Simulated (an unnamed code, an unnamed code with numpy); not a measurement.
# Th2TeN2: band edges against volume, part 3 of 3

Aim: follow the gap, extrema and masses of Th2TeN2 with volume.

unnamed code; DFT PBEsol, scalar-relativistic, plane waves, PAW.

So far, gap on the ground-state mesh (eV): step 2 (run at the given cell) 1.57; step 3 (curvature at the band edges) 1.57; step 6 (effective masses, V/V0 1.05) 1.65; step 9 (curvature at the band edges, V/V0 1.025) 1.61.

### Step 10. Another volume, V/V0 0.975

The next volume of the series.

The cell differs from the one that the last finished run ended in (a 7.241 → 7.062 Å, b 7.241 → 7.062 Å, c 7.241 → 7.062 Å, α 147.1 → 146.6°, β 147.1 → 146.6°, γ 47.3 → 48.0°).

File input.yaml:

```yaml
crystal:
  lattice:
    - [-2.0297479262, 2.0297479262, 6.4523167424]
    - [2.0297479262, -2.0297479262, 6.4523167424]
    - [2.0297479262, 2.0297479262, -6.4523167424]
  atoms:
    - { symbol: Th, position: [0.3368163338, 0.3368163338, 0.0] }
    - { symbol: Th, position: [0.6631836662, 0.6631836662, 0.0] }
    - { symbol: Te, position: [0.0, 0.0, 0.0] }
    - { symbol: "N", position: [0.25, 0.75, 0.5] }
    - { symbol: "N", position: [0.75, 0.25, 0.5] }
kpoints:
  mp_grid: { grid: [10, 10, 10] }
hamiltonian:
  xc: pbesol
scf:
  occupations: { method: gaussian, width: 0.02 }
output:
  forces: true
  stress: true
  eigenvalues: true
relax:
  adjacent_minimum: "off"
  f_tol: 0.001
  max_steps: 60
  cell: { stress_tol: 0.02, fix: [volume] }
```

Started as:

```
dft run input.yaml --threads 4 --pin off --max-ram 9216MiB --backend cpu --events-out ev --progress --plain --runs-dir out
```

Numbers of over 12 decimals in the logs are rounded to 6 here.

Log:

```text
[...]
Crystal: 5 atoms, lattice volume = 106.331 Å³
Basis set: ecut = 420 eV, 2113 PW (Γ), FFT grids on a1+a3, a2+a3, a3, exchange–correlation on 60×60×96 points (8 copies of the dense FFT grid, shifted against one another)
Bands: 30, of which v1, the nominal top of the filled ones, is band 25 counted from 1 (24 counted from 0)
Symmetry: 16 space group operations
[...]
cell:  # Å, volume = 106.3310 Å³
    - [-2.029511, 2.029511, 6.453825]
    - [2.029511, -2.029511, 6.453825]
    - [2.029511, 2.029511, -6.453825]
  atoms:
    - { symbol: Th, position: [0.338200, 0.338200, 0] }
    - { symbol: Th, position: [0.661800, 0.661800, 0] }
    - { symbol: Te, position: [0, 0, 0] }
    - { symbol: N, position: [0.25, 0.750000, 0.500000] }
    - { symbol: N, position: [0.750000, 0.25, 0.500000] }
[key lines of the parts left out:]
SCF converged after 5 iterations
Free energy (F): -33780.085133 eV
Fermi energy:    13.374758 eV
P = ⅓ Tr σ = 0.0564 GPa (0.564 kbar)
```

It took 35 s on 4 threads of Arm Neoverse V2, shared host; peak memory 0.64 GiB.

The steps of the relaxation:

| step | energy less that of the first step (eV) | largest force component (eV/Å) | pressure (GPa) | volume (Å³) |
| --- | --- | --- | --- | --- |
| 1 | 0.0000 | 0.5070 | 1.13 | 106.33 |
| 2 | 0.0652 | 1.4284 | -2.81 | 106.33 |
| 3 | -0.0090 | 0.0105 | 0.01 | 106.33 |
| 4 | -0.0090 | 0.0008 | 0.06 | 106.33 |
| 5* | -0.0090 | 0.0008 | 0.06 | 106.33 |

Relaxation steps marked * repeat the geometry before them on a plane-wave basis chosen anew for their cell, so energy and pressure can jump there. Relaxation step 2 was tried and not accepted.

Forces are held to the 16 operations that the run works with; a distortion that breaks them can't arise in this run.

| conventional cell, symmetrised | before | after | change |
| --- | --- | --- | --- |
| a (Å) | 4.059 | 4.059 | -0.0 % |
| b (Å) | 4.059 | 4.059 | -0.0 % |
| c (Å) | 12.905 | 12.908 | +0.0 % |
| volume (Å³/atom) | 21.27 | 21.27 | -0.0 % |

The atoms that moved most (Å, as changes of fractional coordinates times the final cell):

| atom | dx | dy | dz | length |
| --- | --- | --- | --- | --- |
| Th2 | 0.000 | 0.000 | -0.018 | 0.018 |
| Th1 | 0.000 | 0.000 | 0.018 | 0.018 |

Final coordinates:

```xyz
5
Lattice="-2.0295 2.0295 6.4538 2.0295 -2.0295 6.4538 2.0295 2.0295 -6.4538" Properties=species:S:1:pos:R:3 pbc="T T T"
Th    0.0000    0.0000    4.3654
Th    0.0000    0.0000    8.5423
Te    0.0000    0.0000    0.0000
N     2.0295    0.0000    3.2269
N     0.0000    2.0295    3.2269
```

The relaxation ends with a largest force component of 8.5e-4 eV/Å.

### Step 11. Bands over the whole zone, V/V0 0.975

File input.yaml:

```yaml
crystal:
  lattice:
    - [-2.0295107241, 2.0295107241, 6.4538250787]
    - [2.0295107241, -2.0295107241, 6.4538250787]
    - [2.0295107241, 2.0295107241, -6.4538250787]
  atoms:
    - { symbol: Th, position: [0.3382000354, 0.3382000354, 0.0] }
    - { symbol: Th, position: [0.6617999646, 0.6617999646, 0.0] }
    - { symbol: Te, position: [0.0, 0.0, 0.0] }
    - { symbol: "N", position: [0.25, 0.75, 0.5] }
    - { symbol: "N", position: [0.75, 0.25, 0.5] }
kpoints:
  mp_grid: { grid: [10, 10, 10] }
  band_path:
    path:
      - [[0.0, 0.0, 0.0], [0.0, 0.0, 0.5], [0.25, 0.25, 0.25], [0.0, 0.5, 0.0], [0.0, 0.0, 0.0], [0.5, 0.5, -0.5], [0.27472227, 0.72527773, -0.27472227]]
      - [[-0.27472227, 0.27472227, 0.27472227], [0.0, 0.0, 0.0]]
      - [[0.0, 0.0, 0.5], [-0.04944454, 0.04944454, 0.5]]
      - [[0.5, 0.5, -0.04944454], [0.5, 0.5, -0.5]]
    npoints: 8
hamiltonian:
  xc: pbesol
scf:
  occupations: { method: gaussian, width: 0.01 }
  n_extra_bands: 11
output:
  eigenvalues: true
  boltztrap: { nscf_kmesh: [12, 12, 12] }
checkpoint:
  read: start.run
  write: ck
  compress: false
  write_wavefunctions: false
  write_every: 100000
```

Log:

```text
[...]
Crystal: 5 atoms, lattice volume = 106.331 Å³
Basis set: ecut = 420 eV, 2113 PW (Γ), FFT grids on a1+a3, a2+a3, a3
Bands: 36, of which v1, the nominal top of the filled ones, is band 25 counted from 1 (24 counted from 0)
Symmetry: 16 space group operations
[...]
k-points: 102 of 1000
[...]
--- Band table (eV; the first three rows and the last of 102) ---
  k-point 0: bands = [... 21 lower, 10.6195, 11.8753, 12.6196, 12.6196, 14.1297, 15.0397, 15.2178, 15.3807, ... 7 higher]
  k-point 1: bands = [... 21 lower, 10.7204, 11.8363, 11.8806, 12.2857, 14.4034, 15.2908, 15.4854, 15.5852, ... 7 higher]
  k-point 2: bands = [... 21 lower, 10.6947, 10.8444, 11.5557, 11.9810, 14.6716, 15.3798, 15.4703, 15.5962, ... 7 higher]
  k-point 101: bands = [... 21 lower, 11.1296, 11.1296, 12.1730, 12.1730, 14.2280, 14.2774, 15.3813, 15.8867, ... 7 higher]
[key lines of the parts left out:]
SCF converged after 2 iterations
Free energy (F): -33780.085134 eV
Fermi energy:    13.374691 eV
```

The job ended after 13 s (4 threads; peak memory 0.61 GiB; 52 s of CPU time).

### Step 12. Curvature at the band edges, V/V0 0.975

input.yaml, the sections that differ from step 11:

```yaml
kpoints:
  mp_grid: { grid: [10, 10, 10] }
output:
  eigenvalues: true
  eigenstates:
    kpoints:
      - [0.0, 0.0, 0.0]
      - [-0.002584053, 0.002584053, 0.002584053]
      - [0.002584053, -0.002584053, 0.002584053]
      - [0.008217265, 0.008217265, -0.008217265]
      - [0.0, 0.0, 0.003654403]
      - [-0.003654403, 0.003654403, 0.0]
      - [0.003983282, 0.007637686, -0.003983282]
      - [-0.007637686, -0.003983282, 0.007637686]
      [... 204 more points cut here ...]
# crystal, hamiltonian, scf, checkpoint: as in step 11
```

Log:

```text
[...]
Crystal: 5 atoms, lattice volume = 106.331 Å³
Basis set: ecut = 420 eV, 2113 PW (Γ), FFT grids on a1+a3, a2+a3, a3
Bands: 36, of which v1, the nominal top of the filled ones, is band 25 counted from 1 (24 counted from 0)
Symmetry: 16 space group operations
[...]
k-points: 102 of 1000
[...]
--- Band table (eV; the first three rows and the last of 102) ---
  k-point 0: bands = [... 21 lower, 10.6195, 11.8753, 12.6196, 12.6196, 14.1297, 15.0397, 15.2178, 15.3807, ... 7 higher]
  k-point 1: bands = [... 21 lower, 10.7204, 11.8363, 11.8806, 12.2857, 14.4034, 15.2908, 15.4854, 15.5852, ... 7 higher]
  k-point 2: bands = [... 21 lower, 10.6947, 10.8444, 11.5557, 11.9810, 14.6716, 15.3798, 15.4703, 15.5962, ... 7 higher]
  k-point 101: bands = [... 21 lower, 11.1296, 11.1296, 12.1730, 12.1730, 14.2280, 14.2774, 15.3813, 15.8867, ... 7 higher]
[key lines of the parts left out:]
SCF converged after 2 iterations
Free energy (F): -33780.085134 eV
Fermi energy:    13.374691 eV
```

Run time: 14 s. Hardware: 4 threads; peak memory 0.66 GiB; 53 s of CPU time.

At V/V0 = 0.975 the gap is 1.51 eV, from Γ to Γ, against 1.61 eV (Γ to Γ) at 1.025.

### Step 13. Another volume, V/V0 0.95

The next volume of the series.

The cell differs from the one that the last finished run ended in (a 7.063 → 7.001 Å, b 7.063 → 7.001 Å, c 7.063 → 7.001 Å).

File input.yaml:

```yaml
crystal:
  lattice:
    - [-2.0122492285, 2.0122492285, 6.3966905542]
    - [2.0122492285, -2.0122492285, 6.3966905542]
    - [2.0122492285, 2.0122492285, -6.3966905542]
  atoms:
    - { symbol: Th, position: [0.3368163338, 0.3368163338, 0.0] }
    - { symbol: Th, position: [0.6631836662, 0.6631836662, 0.0] }
    - { symbol: Te, position: [0.0, 0.0, 0.0] }
    - { symbol: "N", position: [0.25, 0.75, 0.5] }
    - { symbol: "N", position: [0.75, 0.25, 0.5] }
kpoints:
  mp_grid: { grid: [10, 10, 10] }
hamiltonian:
  xc: pbesol
scf:
  occupations: { method: gaussian, width: 0.02 }
output:
  forces: true
  stress: true
  eigenvalues: true
  write_density: true
  write_potential: true
  elf: true
  volumetric_format: npy
relax:
  adjacent_minimum: "off"
  f_tol: 0.001
  max_steps: 60
  cell: { stress_tol: 0.02, fix: [volume] }
```

Log:

```text
[...]
Crystal: 5 atoms, lattice volume = 103.605 Å³
Basis set: ecut = 420 eV, 2009 PW (Γ), FFT grids on a1−a2, a2, a1+a3, exchange–correlation on 80×96×54 points (8 copies of the dense FFT grid, shifted against one another)
Bands: 30, of which v1, the nominal top of the filled ones, is band 25 counted from 1 (24 counted from 0)
Symmetry: 16 space group operations
[...]
cell:  # Å, volume = 103.6046 Å³
    - [-2.017677, 2.017677, 6.362319]
    - [2.017677, -2.017677, 6.362319]
    - [2.017677, 2.017677, -6.362319]
  atoms:
    - { symbol: Th, position: [0.339590, 0.339590, 0] }
    - { symbol: Th, position: [0.660410, 0.660410, 0] }
    - { symbol: Te, position: [-2.1652888530629487e-19, -2.1652888530629572e-19, 0] }
    - { symbol: N, position: [0.250000, 0.75, 0.5] }
    - { symbol: N, position: [0.75, 0.250000, 0.5] }
[key lines of the parts left out:]
SCF converged after 5 iterations
Free energy (F): -33780.065302 eV
Fermi energy:    13.775023 eV
P = ⅓ Tr σ = 2.3289 GPa (23.289 kbar)
```

The job ended after 48 s (4 threads; peak memory 0.63 GiB).

Relaxation path:

| step | energy less that of the first step (eV) | largest force component (eV/Å) | pressure (GPa) | volume (Å³) |
| --- | --- | --- | --- | --- |
| 1 | 0.0000 | 1.0647 | 4.83 | 103.60 |
| 2 | 0.2268 | 2.6919 | -3.09 | 103.60 |
| 3 | -0.0384 | 0.0896 | 2.03 | 103.60 |
| 4 | -0.0392 | 0.0057 | 2.32 | 103.60 |
| 5 | -0.0392 | 0.0003 | 2.33 | 103.60 |
| 6* | -0.0393 | 0.0003 | 2.33 | 103.60 |

Relaxation steps marked * repeat the geometry before them on a plane-wave basis chosen anew for their cell, so energy and pressure can jump there. Relaxation step 2 was tried and not accepted.

The run keeps the 16 symmetry operations that it works with, so distortions that break them were not tested.

| conventional cell, symmetrised | before | after | change |
| --- | --- | --- | --- |
| a (Å) | 4.024 | 4.035 | +0.3 % |
| b (Å) | 4.024 | 4.035 | +0.3 % |
| c (Å) | 12.793 | 12.725 | -0.5 % |
| volume (Å³/atom) | 20.72 | 20.72 | -0.0 % |

The atoms that moved most (Å, as changes of fractional coordinates times the final cell):

| atom | dx | dy | dz | length |
| --- | --- | --- | --- | --- |
| Th2 | 0.000 | 0.000 | -0.035 | 0.035 |
| Th1 | 0.000 | 0.000 | 0.035 | 0.035 |

Final coordinates:

```xyz
5
Lattice="-2.0177 2.0177 6.3623 2.0177 -2.0177 6.3623 2.0177 2.0177 -6.3623" Properties=species:S:1:pos:R:3 pbc="T T T"
Th    0.0000    0.0000    4.3212
Th    0.0000    0.0000    8.4035
Te    0.0000    0.0000    0.0000
N     2.0177    0.0000    3.1812
N     0.0000    2.0177    3.1812
```

The relaxation ends with a largest force component of 3.2e-4 eV/Å.

### Step 14. Bands over the whole zone, V/V0 0.95

File input.yaml:

```yaml
crystal:
  lattice:
    - [-2.0176773256, 2.0176773256, 6.3623191994]
    - [2.0176773256, -2.0176773256, 6.3623191994]
    - [2.0176773256, 2.0176773256, -6.3623191994]
  atoms:
    - { symbol: Th, position: [0.3395903079, 0.3395903079, 0.0] }
    - { symbol: Th, position: [0.6604096921, 0.6604096921, 0.0] }
    - { symbol: Te, position: [0.0, 0.0, 0.0] }
    - { symbol: "N", position: [0.25, 0.75, 0.5] }
    - { symbol: "N", position: [0.75, 0.25, 0.5] }
kpoints:
  mp_grid: { grid: [10, 10, 10] }
  band_path:
    path:
      - [[0.0, 0.0, 0.0], [0.0, 0.0, 0.5], [0.25, 0.25, 0.25], [0.0, 0.5, 0.0], [0.0, 0.0, 0.0], [0.5, 0.5, -0.5], [0.27514274, 0.72485726, -0.27514274]]
      - [[-0.27514274, 0.27514274, 0.27514274], [0.0, 0.0, 0.0]]
      - [[0.0, 0.0, 0.5], [-0.05028547, 0.05028547, 0.5]]
      - [[0.5, 0.5, -0.05028547], [0.5, 0.5, -0.5]]
    npoints: 8
hamiltonian:
  xc: pbesol
scf:
  occupations: { method: gaussian, width: 0.01 }
  n_extra_bands: 11
output:
  eigenvalues: true
  boltztrap: { nscf_kmesh: [12, 12, 12] }
checkpoint:
  read: start.run
  write: ck
  compress: false
  write_wavefunctions: false
  write_every: 100000
```

Log:

```text
[...]
Crystal: 5 atoms, lattice volume = 103.605 Å³
Basis set: ecut = 420 eV, 2009 PW (Γ), FFT grids on a1−a2, a2, a1+a3
Bands: 36, of which v1, the nominal top of the filled ones, is band 25 counted from 1 (24 counted from 0)
Symmetry: 16 space group operations
[...]
k-points: 102 of 1000
[...]
--- Band table (eV; the first three rows and the last of 102) ---
  k-point 0: bands = [... 21 lower, 10.9747, 12.3452, 13.0486, 13.0486, 14.5012, 15.4018, 15.6638, 15.8734, ... 7 higher]
  k-point 1: bands = [... 21 lower, 11.0681, 12.2954, 12.2967, 12.7104, 14.7798, 15.7433, 15.8834, 16.0774, ... 7 higher]
  k-point 2: bands = [... 21 lower, 11.0263, 11.1967, 11.9849, 12.4245, 15.0486, 15.7906, 15.9391, 16.0699, ... 7 higher]
  k-point 101: bands = [... 21 lower, 11.5581, 11.5581, 12.5537, 12.5537, 14.5567, 14.6695, 15.8741, 16.3585, ... 7 higher]
[key lines of the parts left out:]
SCF converged after 2 iterations
Free energy (F): -33780.065303 eV
Fermi energy:    13.774954 eV
```

The job ended after 14 s (4 threads; peak memory 0.6 GiB; 56 s of CPU time).

### Step 15. Curvature at the band edges, V/V0 0.95

input.yaml, the sections that differ from step 14:

```yaml
kpoints:
  mp_grid: { grid: [10, 10, 10] }
output:
  eigenvalues: true
  eigenstates:
    kpoints:
      - [0.0, 0.0, 0.0]
      - [-0.002568987, 0.002568987, 0.002568987]
      - [0.002568987, -0.002568987, 0.002568987]
      - [0.008100756, 0.008100756, -0.008100756]
      - [0.0, 0.0, 0.003633096]
      - [-0.003633096, 0.003633096, 0.0]
      - [0.003911552, 0.007544648, -0.003911552]
      - [-0.007544648, -0.003911552, 0.007544648]
      [... 257 more points cut here ...]
# crystal, hamiltonian, scf, checkpoint: as in step 14
```

Log:

```text
[...]
Crystal: 5 atoms, lattice volume = 103.605 Å³
Basis set: ecut = 420 eV, 2009 PW (Γ), FFT grids on a1−a2, a2, a1+a3
Bands: 36, of which v1, the nominal top of the filled ones, is band 25 counted from 1 (24 counted from 0)
Symmetry: 16 space group operations
[...]
k-points: 102 of 1000
[...]
--- Band table (eV; the first three rows and the last of 102) ---
  k-point 0: bands = [... 21 lower, 10.9747, 12.3452, 13.0486, 13.0486, 14.5012, 15.4018, 15.6638, 15.8734, ... 7 higher]
  k-point 1: bands = [... 21 lower, 11.0681, 12.2954, 12.2967, 12.7104, 14.7798, 15.7433, 15.8834, 16.0774, ... 7 higher]
  k-point 2: bands = [... 21 lower, 11.0263, 11.1967, 11.9849, 12.4245, 15.0486, 15.7906, 15.9391, 16.0699, ... 7 higher]
  k-point 101: bands = [... 21 lower, 11.5581, 11.5581, 12.5537, 12.5537, 14.5567, 14.6695, 15.8741, 16.3585, ... 7 higher]
[key lines of the parts left out:]
SCF converged after 2 iterations
Free energy (F): -33780.065303 eV
Fermi energy:    13.774954 eV
```

Wall time 18 s (4 threads); peak memory 0.72 GiB; 70 s of CPU time.

Principal masses from central differences at 0.008 and 0.03 1/Å; none where several bands meet, where no mass tensor could be fitted or where the gap at the point is too small for a parabola. Band extrema:

| band | point | k1 | k2 | k3 | valleys in the zone | degeneracy | E - E_VBM (eV) | direct gap there (eV) | m1 (m_e) | m2 (m_e) | m3 (m_e) | DOS mass of one valley (m_e) | conductivity mass (m_e) | non-parabolicity (1/eV) |
| --- | --- | --- | --- | --- | --- | --- | --- | --- | --- | --- | --- | --- | --- | --- |
| conduction | Γ | 0 | 0 | 0 | 1 | 1 | 1.453 | 1.453 | 0.427 | 0.427 | 0.597 | 0.477 | 0.471 | - |
| conduction | M | -0.5 | -0.5 | -0.5 | 1 | 1 | 1.508 | 2.003 | 0.282 | 0.282 | 0.746 | 0.39 | 0.356 | - |
| conduction | (0.16,0.84,-0.5) | 0.1559 | -0.1559 | -0.5 | 4 | 1 | 1.655 | 2.355 | 0.432 | 0.974 | 2.38 | 1 | 0.798 | - |
| valence | Γ | 0 | 0 | 0 | 1 | 2 | 0 | 1.453 | - | - | - | - | - | - |
| valence | (-0.64,-0.36,0.36) | 0.3588 | -0.3584 | 0.3584 | 4 | 1 | -0.4668 | 2.697 | 0.296 | 1.4 | 2.64 | 1.03 | 0.672 | - |

At V/V0 = 0.95 the gap is 1.45 eV, from Γ to Γ, against 1.51 eV (Γ to Γ) at 0.975.

### Step 16. The series

This step: DFT PBEsol, scalar-relativistic, plane waves, PAW (unnamed code with numpy post-processing).

Series, by row:

| V/V0 | pressure (GPa) | gap (eV) | VBM | CBM | electron conductivity mass (m_e) | hole conductivity mass (m_e) |
| --- | --- | --- | --- | --- | --- | --- |
| 1.05 | -5.19 | 1.647 | Γ | Γ | 0.519 | 0.526 |
| 1.025 | -3.67 | 1.609 | Γ | Γ | 0.501 | 0.543 |
| 1 | -2.11 | 1.57 | Γ | Γ | 0.487 | 0.558 |
| 0.975 | 0.06 | 1.51 | Γ | Γ | 0.478 | 0.562 |
| 0.95 | 2.33 | 1.453 | Γ | Γ | 0.471 | 0.562 |

Gap against pressure:

| pressure (GPa) | gap (eV) |
| --- | --- |
| -5.19 | 1.65 |
| -3.67 | 1.61 |
| -2.11 | 1.57 |
| 0.06 | 1.51 |
| 2.33 | 1.45 |

### Step 17. Summary of results

| Property | Result |
| --- | --- |
| V/V0, first and last | 1.05 and 0.95 |
| pressure (GPa), first and last | -5.19 and 2.33 |
| gap (eV), first and last | 1.647 and 1.453 |
| electron conductivity mass (m_e), first and last | 0.519 and 0.471 |
| hole conductivity mass (m_e), first and last | 0.526 and 0.562 |

In words: A parabola through the 4 points from -3.7 to 2.3 GPa with the conduction minimum at Γ gives a gap of 1.51 eV and a slope of -26 meV/GPa at zero pressure. The gap narrows with pressure over the whole range. A real crystal may change phase within this range. Semilocal functionals usually give gaps that are too small, and light masses that are too light along with them. Spin–orbit coupling is left out, which can shift and split bands of the heavier elements. Heavy hole masses rest on level differences of a few meV, which the changing plane-wave count disturbs at this cutoff; they can be off by a quarter.

[Launcher and loader lines and one remark on files are left out of these logs.]

[Logs are printed without paths, hosts, clocks, repeated set-up lines and the standing remarks that a program may print on its own settings, such as how far it seeks lower states.]

[Hosts, paths, dates, database ids (printed as entryN), source tags and the programs' standing remarks are cut or masked in the printed files.]
